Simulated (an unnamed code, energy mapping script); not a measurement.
**Spin model of Ba2CoWO6 from collinear orders**

How strongly do the moments of Ba2CoWO6 couple under PBE+U (3.5 eV)? The plan is to run several orders and fit a Heisenberg model.

Method: PBE with U = 3.5 eV on Co d, ortho-atomic projectors; plane waves, U on orthogonalised atomic orbitals unless named otherwise, collinear spin, no spin–orbit coupling, in the unnamed code.

## (1) The starting structure

The structure is cubic, space group Fm-3m (No. 225). Conventional cell: a = 8.108 Å, b = 8.108 Å, c = 8.108 Å, α = 90.00°, β = 90.00°, γ = 90.00°. Ba has 12 O at 2.87 Å nearest. Nearest to Co lie 6 O at 2.13 Å. Nearest to W lie 6 O at 1.93 Å. O has 1 W at 1.93 Å and 1 Co at 2.13 Å and 4 Ba at 2.87 Å nearest. Farther neighbours and most contacts between anions are not listed.

A Hubbard U penalises fractional filling of the shell. It raises the cost of virtual hops to the neighbours, so couplings that rest on such hops usually weaken.

## (2) Which atoms carry moments

One run in the crystal's own cell, under PBE with U = 3.15 eV on Co d, ortho-atomic projectors, shows which elements keep a moment. Transition or f elements with 0.3 μB or more enter the spin model; moments induced on other atoms do not.

File input.yaml:

```yaml
crystal:
  lattice:
    - [0.0, 4.053995, 4.053995]
    - [4.053995, 0.0, 4.053995]
    - [4.053995, 4.053995, 0.0]
  atoms:
    - { symbol: Ba, position: [0.25, 0.25, 0.25] }
    - { symbol: Ba, position: [0.75, 0.75, 0.75] }
    - { symbol: Co, position: [0.0, 0.0, 0.0], spin: 3.0 }
    - { symbol: W, position: [0.5, 0.5, 0.5] }
    - { symbol: O, position: [0.7375, 0.2625, 0.2625] }
    - { symbol: O, position: [0.2625, 0.7375, 0.2625] }
    - { symbol: O, position: [0.2625, 0.7375, 0.7375] }
    - { symbol: O, position: [0.7375, 0.2625, 0.7375] }
    - { symbol: O, position: [0.2625, 0.2625, 0.7375] }
    - { symbol: O, position: [0.7375, 0.7375, 0.2625] }
magnetization:
  spin_polarized: true
kpoints:
  mp_grid: { grid: [6, 6, 6] }
hamiltonian:
  xc: pbe
  hubbard:
    sites: [{ species: Co, l: d, u_eff: 3.15 }]
    projectors: ortho-atomic
scf:
  occupations: { method: fermi_dirac, width: 0.05 }
output:
  eigenvalues: true
```

The run is started by

```console
dft run input.yaml --threads 8 --pin off --max-ram 14336MiB --backend cpu --events-out ev --progress --plain --runs-dir out
```

Numbers of over 12 decimals in the logs are rounded to 6 here.

Log:

```text
Engine: dft, aarch64-unknown-linux-gnu
Pseudopotentials: kind: paw
Pseudopotential: Ba, paw, valence charge 10, recommended cutoff 420 eV (normal), Ba.paw
Pseudopotential: Co, paw, valence charge 17, recommended cutoff 420 eV (normal), Co.paw
Pseudopotential: W, paw, valence charge 14, recommended cutoff 420 eV (normal), W.paw
Pseudopotential: O, paw, valence charge 6, recommended cutoff 420 eV (normal), O.paw
Functional definition: PBE
  parameter kappa = 0.804
  parameter beta = 0.066725
  exchange = pbe_x(kappa = kappa, mu = beta*pi^2/3)
  correlation = pbe_c(beta = beta)
Crystal: 10 atoms, lattice volume = 133.254 Å³
Basis set: ecut = 420 eV, 2637 PW (Γ)
Bands: 55, of which v1, the nominal top of the filled ones, is band 44 counted from 1 (43 counted from 0)
Symmetry: 48 space group operations
Space group: Fm-3m (ITA 225), of the structure as read, at distance tolerance 5.1e-5 Å
Magnetic group: BNS 225.116 (UNI 1618), of the structure as read, at distance tolerance 5.1e-5 Å
k-points: 16 of 216
Non-local potential: Ba, projectors of the file, l = 0: 3, l = 1: 2, l = 2: 2, l = 3: 2
Non-local potential: Co, projectors of the file, l = 0: 3, l = 1: 2, l = 2: 3, l = 3: 1
Non-local potential: W, projectors of the file, l = 0: 3, l = 1: 2, l = 2: 2, l = 3: 1
Non-local potential: O, projectors of the file, l = 0: 2, l = 1: 2, l = 2: 1
PAW form: soft (Blöchl's): semilocal exchange-correlation on the pseudo side does not see the compensation charge
PAW one-centre angular grid: Ba, 194 points (default); XC on 64 Gauss nodes
PAW one-centre angular grid: Co, 590 points (default); XC on 64 Gauss nodes
PAW one-centre angular grid: W, 590 points (default); XC on 64 Gauss nodes
PAW one-centre angular grid: O, 110 points (default); XC on 64 Gauss nodes
Initial density: superposition of atomic densities (chi_scale 0.1, normalization cell, long waves kept (reshape's long-wave potential 0.01 eV rms))
Starting moments: Σ|m| = 3 μB on 1 of 10 sites
Initial wavefunctions: pseudopotential atomic-orbital guess
Functional: x = pbe(κ = 0.804, μ = 0.219515), c = pbe(β = 0.066725)
SCF iter   1: F=—  HF=-30833.741125 eV  |F-HF|=—  |Δ(HF+E_count)|=         —  Δρ=2.20e-1 (↑5.68e-2 ↓2.20e-1)  dr2=1.12e2  dr2_m=9.95e0  M=1.009 μB ∫|m|=1.029 μB  β_m=0.30  ethr=3.10e-3  ⟨swp⟩=11.2  Hψ=9536  notcnv=0  defer=4
preconditioner: auto → Kerker (q_TF=auto, 2.541 Å⁻¹)  [metal: Δε(μ)=0.014 eV  Ē_g=12.454 eV  σ=0.050 eV  W_gap=0.07  n_scr=26 (ndim 8)  ℏωp=26.3 eV  f_vac=0.000  D(μ)=9.88/eV (n_scr^D=112)]
spin=Collinear: Kerker preconditioning applied to the charge; magnetization (m = ρ↑ − ρ↓) channel mixes plain (no charge-response kernel on spin).
[...]
SCF 2 converged in 7 iterations: F = -30822.123542 eV  dr2 = 1.86e-9
[...]
eigensolver tolerance schedule: the retry pair's looser diagonalisation over-reported the residual by 14473.54 of it (diagonalisation noise at 0.56 of the residual, at the tolerance the schedule requests for it); recorded, not acted on — ethr = c·dr2/N_el stays at c = 1.0e-1
[...]
spin=Collinear: Resta preconditioning applied to the charge; magnetization (m = ρ↑ − ρ↓) channel mixes plain (no charge-response kernel on spin).
[...]
SCF 3 converged in 2 iterations: F = -30822.123542 eV  dr2 = 5.78e-10
Symmetry: 4 space group operations
k-points: 68 of 216
[...]
spin=Collinear: Resta preconditioning applied to the charge; magnetization (m = ρ↑ − ρ↓) channel mixes plain (no charge-response kernel on spin).
[...]
an SCF along what the orbitals of the run's state read of its open shells (or to have them read: on a GPU, or by another smearing), with 44 of the crystal's symmetry operations given up (68 k-points in place of 16), reached no lower state that the run goes on to. This is no proof of a minimum
SCF converged after 2 iterations
Magnetization: 3.0000 μB (45.0000 up, 42.0000 down)
Absolute magnetization: 3.0525 μB (∫|ρ↑−ρ↓|, with the PAW one-centre terms)
Spin contamination: 0.0070 ħ² per cell (⟨S²⟩ above its minimum at these occupations)
Per-site moments (μB) at R_I (Å): [(-0.00138202, 1.183214), (-0.00138202, 1.183214), (2.597372, 0.877943), (0.015629, 0.794330), (0.037672, 0.794330), (0.037672, 0.794330), (0.037672, 0.794330), (0.037672, 0.794330), (0.037672, 0.794330), (0.037672, 0.794330)]
Free energy (F): -30822.123542 eV
Harris-Foulkes:  -30822.123542 eV  (|F-HF|=2.44e-10)
Internal energy: -30822.123542 eV  (E = F + TS)
E sigma→0 (E₀):  -30822.123542 eV
Fermi energy:    11.942255 eV
--- Per-component energies (eV) ---
  E_band       = -513.237527
  E_kinetic    = 2284.511931
  E_local      = -7513.356140  (includes V_loc(G=0)·N_el)
  E_nonlocal   = 864.383969
  E_hartree    = 3021.003621
  E_xc         = -1205.617751
  E_vxc        = -1281.012772  (∫ρ·V_xc dr)
  E_hubbard    = 0.545745  (on-site DFT+U / exact-exchange correction)
  E_vhub       = -10.368854  (the Hubbard potential's part of the band-sum identity)
  E_paw        = -21478.957987  (= ΣΔE_a)
  E_vpaw       = -899.418200  (= ΣTr[D̂ρ^β])
  E_aug_tail   = 0.014429  (compensation charges beyond the density's cutoff)
  E_ewald      = -6794.651359
  E_smearing   = -0.000000  (= −TS)
  E_closure    = -0.000000  (closes the sum)
  Σ components = -30822.123542   (vs F -30822.123542, Δ=0.00e0)
--- Band table (eV; the first three rows and the last of 64) ---
  k-point 0 ↑: bands = [... 40 lower, 10.0563, 10.0563, 10.3787, 10.3787, 10.3939, 13.9928, 14.0563, 14.0563, ... 7 higher]
  k-point 1 ↑: bands = [... 40 lower, 10.1649, 10.1801, 10.3075, 10.3603, 10.3731, 14.0241, 14.0544, 14.0822, ... 7 higher]
  k-point 2 ↑: bands = [... 40 lower, 9.9370, 9.9537, 10.1261, 10.7577, 10.7694, 14.0137, 14.0661, 14.0878, ... 7 higher]
  k-point 31 ↓: bands = [... 40 lower, 10.5422, 10.5422, 13.6882, 14.0194, 14.0917, 14.0917, 14.9371, 14.9371, ... 7 higher]
Occupation matrices written to <dir>
```

Run time: 60 s. Hardware: 8 threads of Arm Neoverse V2, shared host; peak memory 2.7 GiB.

The column dr2 measures how far the density is from self-consistency, as an energy; F and HF (Harris–Foulkes) agree once it is small.

Spin moment in the sphere by atom:

```
atom  spin moment in the sphere (μB)
 Ba1                            0.00
 Ba2                            0.00
 Co3                            2.60
  W4                            0.02
  O5                            0.04
  O6                            0.04
  O7                            0.04
  O8                            0.04
  O9                            0.04
 O10                            0.04
```

The run ends ferromagnetic; Co carries the moments.

## (3) One set of occupation matrices for all orders

A corrected shell can settle in several orbital fillings. One parallel run, with an occupation width a fifth wider than the orders use, therefore is to supply the occupation matrices. All orders start from them.

Changes to input.yaml since step 2:

```diff
@@ -23,6 +23,6 @@
   hubbard:
-    sites: [{ species: Co, l: d, u_eff: 3.15 }]
+    sites: [{ species: Co, l: d, u_eff: 3.5 }]
     projectors: ortho-atomic
 scf:
-  occupations: { method: fermi_dirac, width: 0.05 }
+  occupations: { method: fermi_dirac, width: 0.06 }
 output:
```

Log:

```text
[...]
Crystal: 10 atoms, lattice volume = 133.254 Å³
Basis set: ecut = 420 eV, 2637 PW (Γ)
Bands: 55, of which v1, the nominal top of the filled ones, is band 44 counted from 1 (43 counted from 0)
Symmetry: 48 space group operations
[...]
k-points: 16 of 216
[...]
Starting moments: Σ|m| = 3 μB on 1 of 10 sites
[...]
SCF iter   1: F=—  HF=-30833.450934 eV  |F-HF|=—  |Δ(HF+E_count)|=         —  Δρ=2.19e-1 (↑5.68e-2 ↓2.19e-1)  dr2=1.12e2  dr2_m=9.83e0  M=1.045 μB ∫|m|=1.063 μB  β_m=0.30  ethr=3.10e-3  ⟨swp⟩=11.7  Hψ=9563  notcnv=0
[...]
SCF iter  17: F=-30821.196871 eV  HF=-30821.196871 eV  |F-HF|=1.41e-8  |Δ(HF+E_count)|=   4.06e-7  Δρ=1.79e-6 (↑1.76e-6 ↓1.79e-6)  dr2=3.26e-8  dr2_m=7.44e-11  M=3.000 μB ∫|m|=3.141 μB  ethr=1.15e-10  ⟨swp⟩=16.8  Hψ=9822  notcnv=0
SCF 1 converged in 17 iterations: F = -30821.196871 eV  dr2 = 3.26e-8
[...]
Symmetry: 12 space group operations
k-points: 32 of 216
[...]
SCF 2 converged in 7 iterations: F = -30822.064018 eV  dr2 = 3.49e-9
[...]
SCF 3 converged in 2 iterations: F = -30822.064018 eV  dr2 = 4.37e-10
Symmetry: 4 space group operations
k-points: 68 of 216
[...]
SCF converged after 2 iterations
Magnetization: 3.0000 μB (45.0000 up, 42.0000 down)
Absolute magnetization: 3.0500 μB (∫|ρ↑−ρ↓|, with the PAW one-centre terms)
[...]
Per-site moments (μB) at R_I (Å): [(-0.00130848, 1.183214), (-0.00130848, 1.183214), (2.604861, 0.877943), (0.015816, 0.794330), (0.035922, 0.794330), (0.035922, 0.794330), (0.035922, 0.794330), (0.035922, 0.794330), (0.035922, 0.794330), (0.035922, 0.794330)]
Free energy (F): -30822.064018 eV
[...]
Internal energy: -30822.064018 eV  (E = F + TS)
E sigma→0 (E₀):  -30822.064018 eV
Fermi energy:    11.975965 eV
[...]
--- Band table (eV; the first three rows and the last of 64) ---
  k-point 0 ↑: bands = [... 40 lower, 10.0616, 10.0616, 10.3845, 10.3845, 10.3991, 13.9925, 14.0538, 14.0538, ... 7 higher]
  k-point 1 ↑: bands = [... 40 lower, 10.1616, 10.1762, 10.3131, 10.3520, 10.3643, 14.0242, 14.0533, 14.0810, ... 7 higher]
  k-point 2 ↑: bands = [... 40 lower, 9.9414, 9.9576, 10.1316, 10.7209, 10.7324, 14.0142, 14.0677, 14.0887, ... 7 higher]
  k-point 31 ↓: bands = [... 40 lower, 10.4182, 10.4182, 13.8281, 14.0212, 14.0938, 14.0938, 15.0363, 15.0363, ... 7 higher]
Occupation matrices written to <dir>
```

The job ended after 59 s (8 threads; peak memory 2.7 GiB; 7.6 min of CPU time).

This step gave:

```yaml
final_state: ferromagnetic
electrons_in_the_corrected_shells: 7.268 e
largest_moment: 2.605 μB
```

(Part 1 of 3 ends here.)

[Logs and program files are shortened in this print: banners, set-up blocks, solver, clock and traceback lines can be left out without a mark of their own.]

[Logs are printed without paths, hosts, clocks, repeated set-up lines and the standing remarks that a program may print on its own settings, such as how far it seeks lower states.]

[Hosts, paths, dates, database ids (printed as entryN), source tags and the programs' standing remarks are cut or masked in the printed files.]

[Where a cell is said to come from a database of computed structures, the database is the Materials Project.]
